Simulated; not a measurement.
**Lattice dynamics of KI (Pm-3m)**

Task: relax KI (Pm-3m), then find its harmonic phonons.

Main program and level: unnamed code; DFT LDA, scalar-relativistic, plane waves, PAW; PAW set soft_1.

## Step 1: Set-up

It takes space group Pm-3m (No. 221, cubic). The conventional cell has a = 4.291 Å, b = 4.291 Å, c = 4.291 Å, α = 90.00°, β = 90.00°, γ = 90.00°. Nearest to K lie 8 I at 3.72 Å. I has 8 K at 3.72 Å nearest. Farther neighbours and most contacts between anions are not listed.

## Step 2: Bringing the structure to rest

The cell and atoms are relaxed, since residual forces and stress would shift the frequencies.

The input, input.yaml:

```yaml
crystal:
  lattice:
    - [4.29119666, 0.0, 0.0]
    - [0.0, 4.29119666, 0.0]
    - [0.0, 0.0, 4.29119666]
  atoms:
    - { symbol: K, position: [0.0, 0.0, 0.0] }
    - { symbol: I, position: [0.5, 0.5, 0.5] }
kpoints:
  mp_grid: { grid: [6, 6, 6] }
hamiltonian:
  xc: lda
  pseudopotentials: { kind: paw, paw: { folder: soft_1 }, xc_functional: pbe }
scf:
  occupations: { method: gaussian, width: 0.02 }
output:
  forces: true
  stress: true
  eigenvalues: true
  write_density: true
  write_potential: true
  elf: true
  volumetric_format: npy
relax:
  adjacent_minimum: "off"
  f_tol: 0.005
  max_steps: 80
  cell: { stress_tol: 0.05 }
```

On the command line:

```
dft run input.yaml --threads 4 --pin off --max-ram 10240MiB --backend cpu --events-out ev --progress --plain --runs-dir out
```

Numbers of over 12 decimals in the logs are rounded to 6 here.

The log of the run:

```text
Engine: dft, x86_64-unknown-linux-gnu
Pseudopotentials: kind: paw
Pseudopotential: K, paw, valence charge 9, recommended cutoff 420 eV (normal), soft_1/K.paw
Pseudopotential: I, paw, valence charge 17, recommended cutoff 420 eV (normal), soft_1/I.paw
Functional definition: SPW92
  exchange = slater_x
  correlation = pw_c
Crystal: 2 atoms, lattice volume = 79.020 Å³
Basis set: ecut = 420 eV, 1551 PW (Γ)
Bands: 17, of which v1, the nominal top of the filled ones, is band 13 counted from 1 (12 counted from 0)
Symmetry: 48 space group operations
Space group: Pm-3m (ITA 221), of the structure as read, at distance tolerance 4.3e-5 Å
k-points: 20 of 216
Non-local potential: K, projectors of the file, l = 0: 3, l = 1: 2, l = 2: 2
Non-local potential: I, projectors of the file, l = 0: 2, l = 1: 2, l = 2: 2, l = 3: 1
PAW form: soft (Blöchl's): semilocal exchange-correlation on the pseudo side does not see the compensation charge
PAW frozen core: K, regenerated for the run's functional, and the local potential with it (the file was generated under x = pbe(κ = 0.804, μ = 0.219515), c = pbe(β = 0.066725))
PAW frozen core: I, regenerated for the run's functional, and the local potential with it (the file was generated under x = pbe(κ = 0.804, μ = 0.219515), c = pbe(β = 0.066725))
PAW one-centre angular grid: K, 110 points (default); XC on 64 Gauss nodes
PAW one-centre angular grid: I, 590 points (default); XC on 64 Gauss nodes
Initial density: superposition of atomic densities (chi_scale 0.1, normalization cell, long waves kept (reshape's long-wave potential 0.00 eV rms))
Initial wavefunctions: pseudopotential atomic-orbital guess
Functional: x = slater, c = lda
SCF iter   1: F=—  HF=-8856.356992 eV  |F-HF|=—  |Δ(HF+E_count)|=         —  Δρ=4.38e-2  dr2=3.12e0  ethr=3.10e-3  ⟨swp⟩=6.8  Hψ=1988  notcnv=0
preconditioner: auto → Resta (q_TF=auto, 2.267 Å⁻¹)  ε∞=3.2  [insulator: Δε(μ)=1.478 eV  Ē_g=7.950 eV  σ=0.020 eV  W_gap=1.00  n_scr=18 (ndim 8)  ℏωp=11.8 eV  f_vac=0.000  D(μ)=0.00/eV (n_scr^D=0)  ε∞_Penn≈3.2]
SCF iter   2: F=—  HF=-8855.222137 eV  |F-HF|=—  |Δ(HF+E_count)|=    1.13e0  Δρ=1.43e-2  dr2=4.04e-1  ethr=3.10e-3  ⟨swp⟩=3.6  Hψ=835  notcnv=0
SCF iter   3: F=—  HF=-8855.062430 eV  |F-HF|=—  |Δ(HF+E_count)|=   1.60e-1  Δρ=4.80e-3  dr2=2.61e-2  ethr=1.55e-3  ⟨swp⟩=3.8  Hψ=674  notcnv=0
SCF iter   4: F=—  HF=-8855.058733 eV  |F-HF|=—  |Δ(HF+E_count)|=   3.70e-3  Δρ=1.43e-3  dr2=2.66e-3  ethr=1.01e-4  ⟨swp⟩=4.5  Hψ=680  notcnv=0
SCF iter   5: F=—  HF=-8855.057968 eV  |F-HF|=—  |Δ(HF+E_count)|=   7.66e-4  Δρ=2.62e-4  dr2=5.54e-5  ethr=1.02e-5  ⟨swp⟩=2.1  Hψ=682  notcnv=0
SCF iter   6: F=—  HF=-8855.058016 eV  |F-HF|=—  |Δ(HF+E_count)|=   4.81e-5  Δρ=4.92e-5  dr2=2.14e-6  ethr=2.13e-7  ⟨swp⟩=2.0  Hψ=420  notcnv=0
SCF iter   7: F=-8855.058017 eV  HF=-8855.058017 eV  |F-HF|=5.16e-9  |Δ(HF+E_count)|=   1.74e-6  Δρ=5.52e-6  dr2=3.36e-8  ethr=3.85e-10  ⟨swp⟩=9.4  Hψ=2953  notcnv=0
SCF 1 converged in 7 iterations: F = -8855.058017 eV  dr2 = 3.36e-8
  greatest PAW one-centre occupation: 0.999 electrons in one spin orbital (limit 2), on the I atom at site 1 (counted from 0), in its partial waves of l = 2
relax step   1: F+E_penalty+E_count = -8855.05801748 eV  Δ(F+E_penalty+E_count) = +0.000e0 eV  max|allowed force component| = 3.221e-30 eV/Å  Δτ_max = 0.0000 Å  P = -1.709 GPa  Ω = 79.020 Å³  (7 SCF iters, dr2 threshold 1.00e-7 eV, accepted)
Crystal: 2 atoms, lattice volume = 75.488 Å³
Basis set: ecut = 420 eV, 1419 PW (Γ)
Initial density: handed on by an earlier stage of this run
Initial wavefunctions: those handed on with the density
iter 1 solved again at ethr=1.25e-5 eV; its pass at ethr=3.10e-3 eV (dr2=3.24e-3 eV) is discarded
SCF iter   1: F=—  HF=-8855.092253 eV  |F-HF|=—  |Δ(HF+E_count)|=         —  Δρ=1.30e-3  dr2=3.62e-3  ethr=1.25e-5  ⟨swp⟩=2.1  Hψ=2590  notcnv=0
preconditioner: auto → Resta (q_TF=auto, 2.284 Å⁻¹)  ε∞=2.4  [insulator: Δε(μ)=3.044 eV  Ē_g=13.553 eV  σ=0.020 eV  W_gap=1.00  n_scr=18 (ndim 8)  ℏωp=16.0 eV  f_vac=0.030  D(μ)=0.00/eV (n_scr^D=0)  ε∞_Penn≈2.4]
SCF iter   2: F=—  HF=-8855.090882 eV  |F-HF|=—  |Δ(HF+E_count)|=   1.37e-3  Δρ=5.30e-4  dr2=5.73e-4  ethr=1.25e-5  ⟨swp⟩=2.8  Hψ=527  notcnv=0
SCF iter   3: F=—  HF=-8855.090624 eV  |F-HF|=—  |Δ(HF+E_count)|=   2.58e-4  Δρ=1.85e-4  dr2=3.88e-5  ethr=2.20e-6  ⟨swp⟩=2.5  Hψ=600  notcnv=0
SCF iter   4: F=—  HF=-8855.090616 eV  |F-HF|=—  |Δ(HF+E_count)|=   7.52e-6  Δρ=5.65e-5  dr2=3.31e-6  ethr=1.49e-7  ⟨swp⟩=2.8  Hψ=570  notcnv=0
SCF iter   5: F=-8855.090615 eV  HF=-8855.090615 eV  |F-HF|=3.94e-8  |Δ(HF+E_count)|=   1.22e-6  Δρ=8.80e-6  dr2=4.46e-8  ethr=7.69e-10  ⟨swp⟩=9.4  Hψ=2736  notcnv=0
SCF 2 converged in 5 iterations: F = -8855.090615 eV  dr2 = 4.46e-8
relax step   2: F+E_penalty+E_count = -8855.09061512 eV  Δ(F+E_penalty+E_count) = -3.260e-2 eV  max|allowed force component| = 3.533e-31 eV/Å  Δτ_max = 0.0000 Å  P = -1.194 GPa  Ω = 75.488 Å³  energy of the carried Pulay correction = +3.158e-4 eV  (5 SCF iters, dr2 threshold 2.00e-7 eV, accepted)
Crystal: 2 atoms, lattice volume = 68.420 Å³
Basis set: ecut = 420 eV, 1357 PW (Γ)
iter 1 solved again at ethr=4.91e-5 eV; its pass at ethr=3.10e-3 eV (dr2=1.28e-2 eV) is discarded
SCF iter   1: F=—  HF=-8855.117212 eV  |F-HF|=—  |Δ(HF+E_count)|=         —  Δρ=2.74e-3  dr2=1.34e-2  ethr=4.91e-5  ⟨swp⟩=2.0  Hψ=2666  notcnv=0
preconditioner: auto → Resta (q_TF=auto, 2.322 Å⁻¹)  ε∞=2.5  [insulator: Δε(μ)=3.284 eV  Ē_g=13.729 eV  σ=0.020 eV  W_gap=1.00  n_scr=18 (ndim 8)  ℏωp=16.8 eV  f_vac=0.017  D(μ)=0.00/eV (n_scr^D=0)  ε∞_Penn≈2.5]
SCF iter   2: F=—  HF=-8855.112141 eV  |F-HF|=—  |Δ(HF+E_count)|=   5.07e-3  Δρ=1.14e-3  dr2=2.25e-3  ethr=4.91e-5  ⟨swp⟩=3.0  Hψ=524  notcnv=0
SCF iter   3: F=—  HF=-8855.111142 eV  |F-HF|=—  |Δ(HF+E_count)|=   9.99e-4  Δρ=3.74e-4  dr2=1.37e-4  ethr=8.65e-6  ⟨swp⟩=2.5  Hψ=524  notcnv=0
SCF iter   4: F=—  HF=-8855.111110 eV  |F-HF|=—  |Δ(HF+E_count)|=   3.15e-5  Δρ=8.48e-5  dr2=5.79e-6  ethr=5.26e-7  ⟨swp⟩=2.1  Hψ=419  notcnv=0
SCF iter   5: F=-8855.111109 eV  HF=-8855.111109 eV  |F-HF|=7.66e-8  |Δ(HF+E_count)|=   1.61e-6  Δρ=1.40e-5  dr2=9.94e-8  ethr=7.69e-10  ⟨swp⟩=9.9  Hψ=2784  notcnv=0
SCF 3 converged in 5 iterations: F = -8855.111109 eV  dr2 = 9.94e-8
relax step   3: F+E_penalty+E_count = -8855.11110883 eV  Δ(F+E_penalty+E_count) = -2.049e-2 eV  max|allowed force component| = 1.890e-31 eV/Å  Δτ_max = 0.0000 Å  P = +0.461 GPa  Ω = 68.420 Å³  energy of the carried Pulay correction = +9.936e-4 eV  (5 SCF iters, dr2 threshold 2.00e-7 eV, accepted)
[...]
relax step   4: F+E_penalty+E_count = -8855.11317624 eV  Δ(F+E_penalty+E_count) = -2.067e-3 eV  max|allowed force component| = 6.574e-31 eV/Å  Δτ_max = 0.0000 Å  P = -0.000 GPa  Ω = 70.001 Å³  energy of the carried Pulay correction = +8.364e-4 eV  (5 SCF iters, dr2 threshold 2.00e-7 eV, accepted)
Initial wavefunctions: pseudopotential atomic-orbital guess (no wavefunctions were taken with the density)
iter 1 solved again at ethr=7.33e-7 eV; its pass at ethr=3.10e-3 eV (dr2=1.90e-4 eV) is discarded
SCF iter   1: F=—  HF=-8855.112360 eV  |F-HF|=—  |Δ(HF+E_count)|=         —  Δρ=9.91e-5  dr2=1.17e-6  ethr=7.33e-7  ⟨swp⟩=3.2  Hψ=2979  notcnv=0
preconditioner: auto → Resta (q_TF=auto, 2.313 Å⁻¹)  ε∞=2.5  [insulator: Δε(μ)=3.322 eV  Ē_g=13.687 eV  σ=0.020 eV  W_gap=1.00  n_scr=18 (ndim 8)  ℏωp=16.6 eV  f_vac=0.021  D(μ)=0.00/eV (n_scr^D=0)  ε∞_Penn≈2.5]
SCF iter   2: F=—  HF=-8855.112363 eV  |F-HF|=—  |Δ(HF+E_count)|=   2.37e-6  Δρ=4.85e-5  dr2=2.47e-7  ethr=4.50e-9  ⟨swp⟩=2.1  Hψ=563  notcnv=0
SCF iter   3: F=—  HF=-8855.112363 eV  |F-HF|=—  |Δ(HF+E_count)|=   1.22e-7  Δρ=7.42e-6  dr2=5.33e-9  ethr=9.49e-10  ⟨swp⟩=2.5  Hψ=544  notcnv=0
SCF iter   4: F=—  HF=-8855.112363 eV  |F-HF|=—  |Δ(HF+E_count)|=   5.29e-9  Δρ=5.12e-7  dr2=1.56e-10  ethr=2.05e-11  ⟨swp⟩=2.0  Hψ=522  notcnv=0
SCF iter   5: F=-8855.112363 eV  HF=-8855.112363 eV  |F-HF|=5.46e-12  |Δ(HF+E_count)|=  2.36e-11  Δρ=9.25e-8  dr2=7.32e-12  ethr=1.00e-12  ⟨swp⟩=7.7  Hψ=1783  notcnv=0
SCF 5 converged in 5 iterations: F = -8855.112363 eV  dr2 = 7.32e-12
relax step   5: F+E_penalty+E_count = -8855.11236286 eV  Δ(F+E_penalty+E_count) = +8.134e-4 eV  max|allowed force component| = 2.761e-30 eV/Å  Δτ_max = 0.0000 Å  P = -0.002 GPa  Ω = 70.001 Å³  stress off target by 2.31e-3 GPa  SCF on the basis re-selected at this cell (its energy is not comparable with the rows above)  (5 SCF iters)
basis re-selected at this cell: Δ(F+E_penalty+E_count) = +8.134e-4 eV, ΔP = -0.002 GPa vs the last step (what re-selecting the basis moved, of the pressure what is left beyond the Pulay correction that the steps carried, after the strain that the cell walked since its last selection, with what the two solves' SCF thresholds leave and, on support functions, any second-order correction that the steps lacked; it is no m [...]
SCF converged after 5 iterations
Free energy (F): -8855.112363 eV
Harris-Foulkes:  -8855.112363 eV  (|F-HF|=5.46e-12)
Internal energy: -8855.112363 eV  (E = F + TS)
E sigma→0 (E₀):  -8855.112363 eV
Fermi energy:    6.555374 eV
--- Per-component energies (eV) ---
  E_band       = -471.523894
  E_kinetic    = 415.291832
  E_local      = -2684.487345  (includes V_loc(G=0)·N_el)
  E_nonlocal   = 138.053985
  E_hartree    = 1150.393567
  E_xc         = -241.229031
  E_vxc        = -276.015386  (∫ρ·V_xc dr)
  E_paw        = -5371.497150  (= ΣΔE_a)
  E_vpaw       = -365.151799  (= ΣTr[D̂ρ^β])
  E_aug_tail   = -0.002457  (compensation charges beyond the density's cutoff)
  E_ewald      = -2262.674455
  E_core_change = 1.038691  (= ΣΔE_core)
  E_smearing   = -0.000000  (= −TS)
  E_closure    = 0.000000  (closes the sum)
  Σ components = -8855.112363   (vs F -8855.112363, Δ=0.00e0)
--- Forces (eV/Å), atoms counted from 1 ---
  atom   1  K     -0.00000000     0.00000000     0.00000000
  atom   2  I      0.00000000     0.00000000     0.00000000
  max |Σ_I F_I| component: 2.63e-30 eV/Å
--- Stress (GPa, compression-positive) ---
       -0.002310      -0.000000      -0.000000
       -0.000000      -0.002310       0.000000
       -0.000000       0.000000      -0.002310
  P = ⅓ Tr σ = -0.0023 GPa (-0.023 kbar)
--- Band table (eV; the first three rows and the last of 20) ---
  k-point 0: bands = [... 9 lower, -6.7256, 4.4543, 4.4543, 4.4543, 8.2161, 9.1789, 9.1789, 13.2543]
  k-point 1: bands = [... 9 lower, -6.5784, 3.6343, 4.4678, 4.4678, 8.8263, 9.3933, 10.0527, 13.1611]
  k-point 2: bands = [... 9 lower, -6.3186, 2.5132, 4.4938, 4.4938, 9.7925, 10.0129, 11.7099, 12.8071]
  k-point 19: bands = [... 9 lower, -6.0065, 2.8042, 2.8042, 2.8042, 10.3879, 10.3879, 10.3879, 13.9784]
--- Relaxed structure (4 steps of the walk, 4 accepted, 1 SCFs on fresh bases) ---
  F+E_penalty+E_count = -8855.11236286 eV   max|allowed force component| = 2.761e-30 eV/Å   (the final SCF, on the basis selected at the relaxed cell)
  cell:  # Å, volume = 70.0007 Å³
    - [4.121298, 0, 0]
    - [0, 4.121298, 0]
    - [0, 0, 4.121298]
  atoms:
    - { symbol: K, position: [0, 0, 0] }
    - { symbol: I, position: [0.500000, 0.500000, 0.500000] }
```

Elapsed: 2.1 s, on 4 threads of Intel Xeon Platinum 8488C (Sapphire Rapids), shared host; peak memory 0.39 GiB.

Relaxation path:

```
step  energy less that of the first step (eV)  largest force component (eV/Å)  pressure (GPa)  volume (Å³)
   1                                   0.0000                          0.0000           -1.71        79.02
   2                                  -0.0326                          0.0000           -1.19        75.49
   3                                  -0.0531                          0.0000            0.46        68.42
   4                                  -0.0552                          0.0000            0.00        70.00
  5*                                  -0.0543                          0.0000            0.00        70.00
```

Relaxation steps marked * repeat the geometry before them on a plane-wave basis chosen anew for their cell, so energy and pressure can jump there.

Forces are held to the 48 operations that the run works with; a distortion that breaks them can't arise in this run.

```
conventional cell, symmetrised  before  after   change
                         a (Å)   4.291  4.121   -4.0 %
                         b (Å)   4.291  4.121   -4.0 %
                         c (Å)   4.291  4.121   -4.0 %
              volume (Å³/atom)   39.51  35.00  -11.4 %
```

Final coordinates:

```cif
data_structure
_symmetry_space_group_name_H-M 'P 1'
_symmetry_Int_Tables_number 1
_cell_length_a 4.1213
_cell_length_b 4.1213
_cell_length_c 4.1213
_cell_angle_alpha 90.000
_cell_angle_beta 90.000
_cell_angle_gamma 90.000
_cell_volume 70.00
loop_
_atom_site_label
_atom_site_type_symbol
_atom_site_fract_x
_atom_site_fract_y
_atom_site_fract_z
_atom_site_occupancy
K1 K 0.00000 0.00000 0.00000 1
I2 I 0.50000 0.50000 0.50000 1
```

This step gave:

```
pressure           : -0.002310 GPa
gap on the k-mesh  : 3.322 eV
volume per atom    : 35.00 Å³
direct gap on mesh : 3.532 eV
```

Electrostatic potential energy in the ac plane at fractional y = 0.000, with atoms of K within 0.2 Å of it. With pseudopotentials it is smooth inside the atoms' cores, unlike the true potential.

Ten even steps from '0' (-39 eV) to '9' (10 eV), each cell a mean:
```
00378999998610
12589999998741
56889999999876
88999999999988
99999999999999
99999999999999
99999999999999
99999999999999
99999999999999
89999999999998
67899999999887
23689999999853
00379999998620
00268999998510
```
Columns run along a (4.1 Å; values clipped at the 3rd and 97th percentile), rows up along c (4.1 Å). Atoms in or near the plane, at fractional coordinates: K at (0.00, 0.00).

ELF in the ac plane at fractional y = 0.000, with atoms of K within 0.2 Å of it. It is the smooth field of the valence electrons, not physical close to the nuclei.

Ten even steps from '_' (0.01) to '@' (0.87), each cell a mean:
```
%%@@@@%%--__________++@@@@@@
@@@@@@**..__________--##@@@@
@@%%**::______________--##@@
**++::__________________--++
____________________________
____________________________
____________________________
____________________________
____________________________
--::____________________..--
%%%%++..______________::**%%
@@@@%%++____________::**@@@@
%%@@@@%%::__________++%%@@@@
**%%@@%%--__________**@@@@%%
```
Columns run along a (4.1 Å), rows up along c (4.1 Å). Atoms in or near the plane, at fractional coordinates: K at (0.00, 0.00).

Valence density in the ac plane at fractional y = 0.000, with atoms of K within 0.2 Å of it. It is the smooth field of the valence electrons, not physical close to the nuclei.

Ten even steps from '_' (0.0 e/Å³) to '@' (4.3 e/Å³), each cell a mean:
```
@@%%==..______________..++%%
**++::________________..--++
::..____________________....
____________________________
____________________________
____________________________
____________________________
____________________________
____________________________
____________________________
....______________________..
==--..__________________::==
@@##--..______________..++%%
@@@@==..______________::**@@
```
Columns run along a (4.1 Å), rows up along c (4.1 Å). Atoms in or near the plane, at fractional coordinates: K at (0.00, 0.00).

In this step the volume went from 39.51 to 35.00 Å³/atom.

## Step 3: Relaxation

The relaxation is repeated from its end on the same settings, as a check that it has come to rest.

Changes to input.yaml since step 2:

```diff
@@ -2,5 +2,5 @@
   lattice:
-    - [4.29119666, 0.0, 0.0]
-    - [0.0, 4.29119666, 0.0]
-    - [0.0, 0.0, 4.29119666]
+    - [4.1212982308, 0.0, 0.0]
+    - [0.0, 4.1212982308, 0.0]
+    - [0.0, 0.0, 4.1212982308]
   atoms:
```

The log of the run:

```text
[...]
Crystal: 2 atoms, lattice volume = 70.001 Å³
Basis set: ecut = 420 eV, 1357 PW (Γ)
Bands: 17, of which v1, the nominal top of the filled ones, is band 13 counted from 1 (12 counted from 0)
Symmetry: 48 space group operations
[...]
k-points: 20 of 216
[...]
k-point 19: bands = [... 9 lower, -6.0065, 2.8042, 2.8042, 2.8042, 10.3879, 10.3879, 10.3879, 13.9784]
--- Relaxed structure (1 steps of the walk, 1 accepted, 1 SCFs on fresh bases) ---
[...]
cell:  # Å, volume = 70.0007 Å³
    - [4.1212982308, 0.0, 0.0]
    - [0.0, 4.1212982308, 0.0]
    - [0.0, 0.0, 4.1212982308]
  atoms:
    - { symbol: K, position: [0.0, 0.0, 0.0] }
    - { symbol: I, position: [0.5, 0.5, 0.5] }
[key lines of the parts left out:]
SCF converged after 5 iterations
Free energy (F): -8855.112363 eV
Fermi energy:    6.555373 eV
P = ⅓ Tr σ = -0.0023 GPa (-0.023 kbar)
```

The job ended after 0.91 s (4 threads; peak memory 0.39 GiB; 2.7 s of CPU time).

Little changed from the start: no atom moved by 0.005 Å and no cell edge by 0.1 %.

Numbers from this step:

| Property | Result |
| --- | --- |
| pressure | -0.002313 GPa |

In this step the volume went from 35.00 to 35.00 Å³/atom.

(Part 1 of 4 ends here.)

[Logs are printed without paths, hosts, clocks, repeated set-up lines and the standing remarks that a program may print on its own settings, such as how far it seeks lower states.]

[Hosts, paths, dates, database ids (printed as entryN), source tags and the programs' standing remarks are cut or masked in the printed files.]
